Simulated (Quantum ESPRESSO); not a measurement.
# Be2C (Fm-3m): a volume series of phonon spectra

Wanted: mode Grüneisen parameters of Be2C and a free-energy fit over volumes.

Measurements to reproduce:
- heat capacity C_P per formula unit 43.3 J/mol/K near room temperature (given in “High-Throughput Prediction of Finite-Temperature Properties using the Quasi-Harmonic Approximation”, 2016, arXiv:1603.06924)

Calculated with Quantum ESPRESSO 7.5; DFT PBE+D3(BJ), scalar-relativistic, plane waves, GBRV ultrasoft pseudopotentials.

The database entry behind the starting cell differs from later determinations by our own check (0.1 to 0.3 % short, probably kX units), so it need not match the best structure at ambient conditions.

## (1) Starting point

Symmetry: Fm-3m, No. 225, cubic system. Conventional cell: a = 4.330 Å, b = 4.330 Å, c = 4.330 Å, α = 90.00°, β = 90.00°, γ = 90.00°. Nearest to Be lie 4 C at 1.87 Å. Nearest to C lie 8 Be at 1.87 Å. Farther neighbours are not listed.

## (2) A first coarse run

A cheap single point shows whether the cell is a metal or an insulator and how far it is from rest; that sets the k-mesh and the occupations of what follows.

Input file probe.in:

```
&CONTROL
  calculation = 'scf'
  prefix      = 'x'
  outdir      = './tmp'
  pseudo_dir  = './pseudo'
  tprnfor     = .true.
  tstress     = .true.
  verbosity   = 'high'
/
&SYSTEM
  ibrav           = 0
  nat             = 3
  ntyp            = 2
  ecutwfc         = 45.0
  ecutrho         = 270.0
  occupations     = 'smearing'
  smearing        = 'gaussian'
  degauss         = 0.01
  vdw_corr        = 'grimme-d3'
  dftd3_version   = 4
  dftd3_threebody = .false.
/
&ELECTRONS
  conv_thr         = 1.0d-07
  mixing_beta      = 0.7
  electron_maxstep = 100
/
ATOMIC_SPECIES
 Be      9.0122  Be.upf
 C      12.0110  C.upf
CELL_PARAMETERS angstrom
     0.000000000    2.165000000    2.165000000
     2.165000000    0.000000000    2.165000000
     2.165000000    2.165000000    0.000000000
ATOMIC_POSITIONS crystal
 Be     0.250000000   0.250000000   0.250000000
 Be     0.750000000   0.750000000   0.750000000
 C      0.000000000   0.000000000   0.000000000
K_POINTS automatic
 8 8 8 0 0 0
```

The run is started by

```sh
$ OMP_NUM_THREADS=1 mpirun -n 4 pw.x -nk 4 -in probe.in > probe.out
```

What it wrote:

```text
Program PWSCF v.7.5

     This program is part of the open-source Quantum ESPRESSO suite
     for quantum simulation of materials; please cite
         "P. Giannozzi et al., J. Phys.:Condens. Matter 21 395502 (2009);
         "P. Giannozzi et al., J. Phys.:Condens. Matter 29 465901 (2017);
         "P. Giannozzi et al., J. Chem. Phys. 152 154105 (2020);
     in publications or presentations arising from this work. More details at

     Message from routine setup:
     using ibrav=0 with symmetry is DISCOURAGED, use correct ibrav instead

     G-vector sticks info
     --------------------
     sticks:   dense  smooth     PW     G-vecs:    dense   smooth      PW
     Sum         625     421    139                10177     5601    1067

     Using Slab Decomposition

     bravais-lattice index     =            0
     lattice parameter (alat)  =       5.7859  a.u.
     unit-cell volume          =     136.9621 (a.u.)^3
     number of atoms/cell      =            3
     number of atomic types    =            2
     number of electrons       =        12.00
     number of Kohn-Sham states=           10
     kinetic-energy cutoff     =      45.0000  Ry
     charge density cutoff     =     270.0000  Ry
     scf convergence threshold =      1.0E-07
     mixing beta               =       0.7000
     number of iterations used =            8  plain     mixing
     Exchange-correlation= SLA  PW   PBE  PBE
                           (   1   4   3   4   0   0   0)

     celldm(1)=   5.785911  celldm(2)=   0.000000  celldm(3)=   0.000000
     celldm(4)=   0.000000  celldm(5)=   0.000000  celldm(6)=   0.000000

     crystal axes: (cart. coord. in units of alat)
               a(1) = (   0.000000   0.707107   0.707107 )
               a(2) = (   0.707107   0.000000   0.707107 )
               a(3) = (   0.707107   0.707107   0.000000 )

     reciprocal axes: (cart. coord. in units 2 pi/alat)
               b(1) = ( -0.707107  0.707107  0.707107 )
               b(2) = (  0.707107 -0.707107  0.707107 )
               b(3) = (  0.707107  0.707107 -0.707107 )

     PseudoPot. # 1 for Be read from file:
     ./pseudo/Be.upf
     Pseudo is Ultrasoft, Zval =  4.0
     Using radial grid of  769 points,  6 beta functions with:
                l(1) =   0
                l(2) =   0
                l(3) =   0
                l(4) =   1
                l(5) =   1
                l(6) =   2
     Q(r) pseudized with 10 coefficients,  rinner =    1.000   1.000   1.000
                                                       1.000   1.000

     PseudoPot. # 2 for C  read from file:
     ./pseudo/C.upf
     Pseudo is Ultrasoft + core correction, Zval =  4.0
     Using radial grid of  721 points,  4 beta functions with:
                l(1) =   0
                l(2) =   0
                l(3) =   1
                l(4) =   1
     Q(r) pseudized with  8 coefficients,  rinner =    1.100   1.100   1.100

     atomic species   valence    mass     pseudopotential
     Be                4.00     9.01220     Be( 1.00)
     C                 4.00    12.01100     C ( 1.00)

     48 Sym. Ops., with inversion, found

                                    s                        frac. trans.

      isym =  1     identity

 cryst.   s( 1) = (     1          0          0      )
                  (     0          1          0      )
                  (     0          0          1      )

 cart.    s( 1) = (  1.0000000 -0.0000000  0.0000000 )
                  ( -0.0000000  1.0000000  0.0000000 )
                  ( -0.0000000  0.0000000  1.0000000 )

      isym =  2     180 deg rotation - cart. axis [0,0,1]

 cryst.   s( 2) = (     0          1         -1      )
                  (     1          0         -1      )
                  (     0          0         -1      )

 cart.    s( 2) = ( -1.0000000  0.0000000  0.0000000 )
                  (  0.0000000 -1.0000000  0.0000000 )
                  (  0.0000000 -0.0000000  1.0000000 )

      isym =  3     180 deg rotation - cart. axis [0,1,0]

 cryst.   s( 3) = (     0         -1          1      )
                  (     0         -1          0      )
                  (     1         -1          0      )

 cart.    s( 3) = ( -1.0000000 -0.0000000 -0.0000000 )
                  (  0.0000000  1.0000000 -0.0000000 )
                  (  0.0000000  0.0000000 -1.0000000 )

      isym =  4     180 deg rotation - cart. axis [1,0,0]

 cryst.   s( 4) = (    -1          0          0      )
                  (    -1          0          1      )
                  (    -1          1          0      )

 cart.    s( 4) = (  1.0000000  0.0000000 -0.0000000 )
                  ( -0.0000000 -1.0000000 -0.0000000 )
                  ( -0.0000000 -0.0000000 -1.0000000 )

      isym =  5     180 deg rotation - cart. axis [1,1,0]

 cryst.   s( 5) = (    -1          0          1      )
[...]
cart.    s( 5) = ( -0.0000000  1.0000000 -0.0000000 )
[...]
isym =  6     180 deg rotation - cart. axis [1,-1,0]

 cryst.   s( 6) = (     0         -1          0      )
[...]
cart.    s( 6) = (  0.0000000 -1.0000000 -0.0000000 )
[...]
isym =  7      90 deg rotation - cart. axis [0,0,-1]

 cryst.   s( 7) = (     0          1          0      )
[...]
cart.    s( 7) = (  0.0000000  1.0000000  0.0000000 )
[...]
isym =  8      90 deg rotation - cart. axis [0,0,1]

 cryst.   s( 8) = (     1          0         -1      )
[...]
cart.    s( 8) = ( -0.0000000 -1.0000000  0.0000000 )
[...]
isym =  9     180 deg rotation - cart. axis [1,0,1]

 cryst.   s( 9) = (    -1          1          0      )
[...]
cart.    s( 9) = (  0.0000000  0.0000000  1.0000000 )
[...]
isym = 10     180 deg rotation - cart. axis [-1,0,1]

 cryst.   s(10) = (     0          0         -1      )
[...]
cart.    s(10) = ( -0.0000000  0.0000000 -1.0000000 )
[...]
isym = 11      90 deg rotation - cart. axis [0,1,0]

 cryst.   s(11) = (     0          0          1      )
[...]
cart.    s(11) = ( -0.0000000 -0.0000000  1.0000000 )
[...]
isym = 12      90 deg rotation - cart. axis [0,-1,0]

 cryst.   s(12) = (     1         -1          0      )
[...]
cart.    s(12) = (  0.0000000 -0.0000000 -1.0000000 )
[...]
isym = 13     180 deg rotation - cart. axis [0,1,1]

[...]
occupation numbers
[...]
k =-0.0884-0.4419 0.4419 (   700 PWs)   bands (ev):

[...]
occupation numbers
[...]
k = 0.0000-0.3536 0.3536 (   688 PWs)   bands (ev):

[...]
k = 0.5303-0.0000 0.0000 (   700 PWs)   bands (ev):

[...]
k =-0.0884-0.6187 0.6187 (   704 PWs)   bands (ev):

[...]
k = 0.0000-0.5303 0.5303 (   706 PWs)   bands (ev):

[...]
k =-0.7071 0.0000 0.0000 (   692 PWs)   bands (ev):

[...]
k = 0.3536 0.1768 0.0000 (   700 PWs)   bands (ev):

[...]
occupation numbers
[...]
k =-0.2652-0.4419 0.6187 (   698 PWs)   bands (ev):

[...]
occupation numbers
[...]
k =-0.1768-0.3536 0.5303 (   702 PWs)   bands (ev):

[...]
occupation numbers
[...]
k =-0.1768-0.5303 0.7071 (   691 PWs)   bands (ev):

[...]
occupation numbers
[...]
k =-0.0884-0.4419 0.6187 (   705 PWs)   bands (ev):

   -89.3599 -89.3553  -1.2959   3.0206   4.5611   5.4579  14.5332  18.3844
    18.9465  22.0270

     occupation numbers
     1.0000   1.0000   1.0000   1.0000   1.0000   1.0000   0.0000   0.0000
     0.0000   0.0000

          k = 0.0000-0.3536 0.5303 (   701 PWs)   bands (ev):

   -89.3594 -89.3559  -1.4892   2.9513   4.4596   6.1486  15.3065  17.8523
    19.2429  21.7018

     occupation numbers
     1.0000   1.0000   1.0000   1.0000   1.0000   1.0000   0.0000   0.0000
     0.0000   0.0000

          k =-0.7071 0.1768-0.0000 (   706 PWs)   bands (ev):

   -89.3619 -89.3533  -1.2025   3.5251   4.4903   4.9406  13.0081  16.8596
    21.2457  23.6229

     occupation numbers
     1.0000   1.0000   1.0000   1.0000   1.0000   1.0000   0.0000   0.0000
     0.0000   0.0000

          k =-0.7071 0.3536 0.0000 (   700 PWs)   bands (ev):

   -89.3576 -89.3576  -1.0291   3.8048   4.1593   4.1593  15.7669  18.2084
    19.6022  19.6022

     occupation numbers
     1.0000   1.0000   1.0000   1.0000   1.0000   1.0000   0.0000   0.0000
     0.0000   0.0000

     the Fermi energy is    10.6315 ev

!    total energy              =     -68.10363319 Ry
     estimated scf accuracy    <       0.00000002 Ry
     smearing contrib. (-TS)   =      -0.00000000 Ry
     internal energy E=F+TS    =     -68.10363319 Ry

     The total energy is F=E-TS. E is the sum of the following terms:
     one-electron contribution =     -27.07116954 Ry
     hartree contribution      =      10.43284249 Ry
     xc contribution           =     -13.96685977 Ry
     ewald contribution        =     -37.42966153 Ry
     DFT-D3 Dispersion         =      -0.06878483 Ry

     convergence has been achieved in   8 iterations

     Forces acting on atoms (cartesian axes, Ry/au):

     atom    1 type  1   force =     0.00000000    0.00000000   -0.00000000
     atom    2 type  1   force =     0.00000000   -0.00000000   -0.00000000
     atom    3 type  2   force =     0.00000000   -0.00000000   -0.00000000
     The non-local contrib.  to forces
     atom    1 type  1   force =     0.00000000   -0.00000000   -0.00000000
     atom    2 type  1   force =    -0.00000000    0.00000000    0.00000000
     atom    3 type  2   force =     0.00000000    0.00000000    0.00000000
     The ionic contribution  to forces
     atom    1 type  1   force =     0.00000000    0.00000000    0.00000000
     atom    2 type  1   force =    -0.00000000    0.00000000    0.00000000
     atom    3 type  2   force =     0.00000000    0.00000000    0.00000000
     The local contribution  to forces
     atom    1 type  1   force =    -0.00000000   -0.00000000   -0.00000000
     atom    2 type  1   force =    -0.00000000   -0.00000000   -0.00000000
     atom    3 type  2   force =     0.00000000    0.00000000    0.00000000
     The core correction contribution to forces
     atom    1 type  1   force =     0.00000000    0.00000000    0.00000000
     atom    2 type  1   force =     0.00000000    0.00000000    0.00000000
     atom    3 type  2   force =     0.00000000    0.00000000    0.00000000
     The Hubbard contrib.    to forces
     atom    1 type  1   force =     0.00000000    0.00000000    0.00000000
     atom    2 type  1   force =     0.00000000    0.00000000    0.00000000
     atom    3 type  2   force =     0.00000000    0.00000000    0.00000000
     The SCF correction term to forces
     atom    1 type  1   force =    -0.00000000    0.00000000   -0.00000000
     atom    2 type  1   force =     0.00000000   -0.00000000    0.00000000
     atom    3 type  2   force =    -0.00000000   -0.00000000    0.00000000

     DFT-D3 dispersion contribution to forces:
     atom    1 type  1   force =    -0.00000000    0.00000000   -0.00000000
     atom    2 type  1   force =     0.00000000   -0.00000000    0.00000000
     atom    3 type  2   force =    -0.00000000   -0.00000000   -0.00000000

     Total force =     0.000000     Total SCF correction =     0.000000

     DFT-D3 dispersion Force =     0.000000

     Computing stress (Cartesian axis) and pressure

          total   stress  (Ry/bohr**3)                   (kbar)     P=      -73.36
  -0.00049871  -0.00000000  -0.00000000          -73.36       -0.00       -0.00
  -0.00000000  -0.00049871  -0.00000000           -0.00      -73.36       -0.00
  -0.00000000  -0.00000000  -0.00049871           -0.00       -0.00      -73.36

     kinetic stress (kbar)  10069.68     -0.00     -0.00
                               -0.00  10069.68     -0.00
                               -0.00     -0.00  10069.68

     local   stress (kbar)   5132.03     -0.00     -0.00
                               -0.00   5132.03     -0.00
                               -0.00     -0.00   5132.03

     nonloc. stress (kbar)   -784.66      0.00     -0.00
                                0.00   -784.66      0.00
                                0.00     -0.00   -784.66

     hartree stress (kbar)   3735.16     -0.00      0.00
                               -0.00   3735.16      0.00
                                0.00      0.00   3735.16

     exc-cor stress (kbar)  -4603.73     -0.00      0.00
                               -0.00  -4603.73      0.00
                                0.00      0.00  -4603.73

     corecor stress (kbar)   -146.09     -0.00      0.00
                               -0.00   -146.09      0.00
                                0.00      0.00   -146.09

     ewald   stress (kbar) -13400.53      0.00      0.00
                                0.00 -13400.53      0.00
                                0.00      0.00 -13400.53

     hubbard stress (kbar)      0.00      0.00      0.00
                                0.00      0.00      0.00
                                0.00      0.00      0.00

     DFT-D   stress (kbar)    -75.22     -0.00      0.00
[...]
XDM     stress (kbar)      0.00      0.00      0.00
[...]
dft-nl  stress (kbar)      0.00      0.00      0.00
                                0.00      0.00      0.00
                                0.00      0.00      0.00

     TS-vdW  stress (kbar)      0.00      0.00      0.00
                                0.00      0.00      0.00
                                0.00      0.00      0.00

     MDB     stress (kbar)      0.00      0.00      0.00
                                0.00      0.00      0.00
                                0.00      0.00      0.00

     3D-RISM stress (kbar)      0.00      0.00      0.00
                                0.00      0.00      0.00
                                0.00      0.00      0.00

     Writing all to output data dir ./tmp/x.save/ :
     XML data file, charge density, pseudopotentials, collected wavefunctions

   JOB DONE.
```

Wall time 1.6 s (4 MPI ranks of Arm Neoverse V2, shared host); 6 s of CPU time.

Numbers from this step:

| Property | Result |
| --- | --- |
| volume per atom | 6.765 Å³ |
| pressure | -7.336 GPa |
| gap on the k-mesh | 1.173 eV |

The start is under -7.3 GPa at this level and looks like an insulator or semiconductor on this mesh.

(Part 1 of 10 ends here.)

[Logs are printed without paths, hosts, clocks, repeated set-up lines and the standing remarks that a program may print on its own settings, such as how far it seeks lower states.]

[Hosts, paths, dates, database ids (printed as entryN), source tags and the programs' standing remarks are cut or masked in the printed files.]

[A step with changed settings may run another functional than the one named; its input shows which.]

[Of the runs on displaced cells, only some may be shown.]
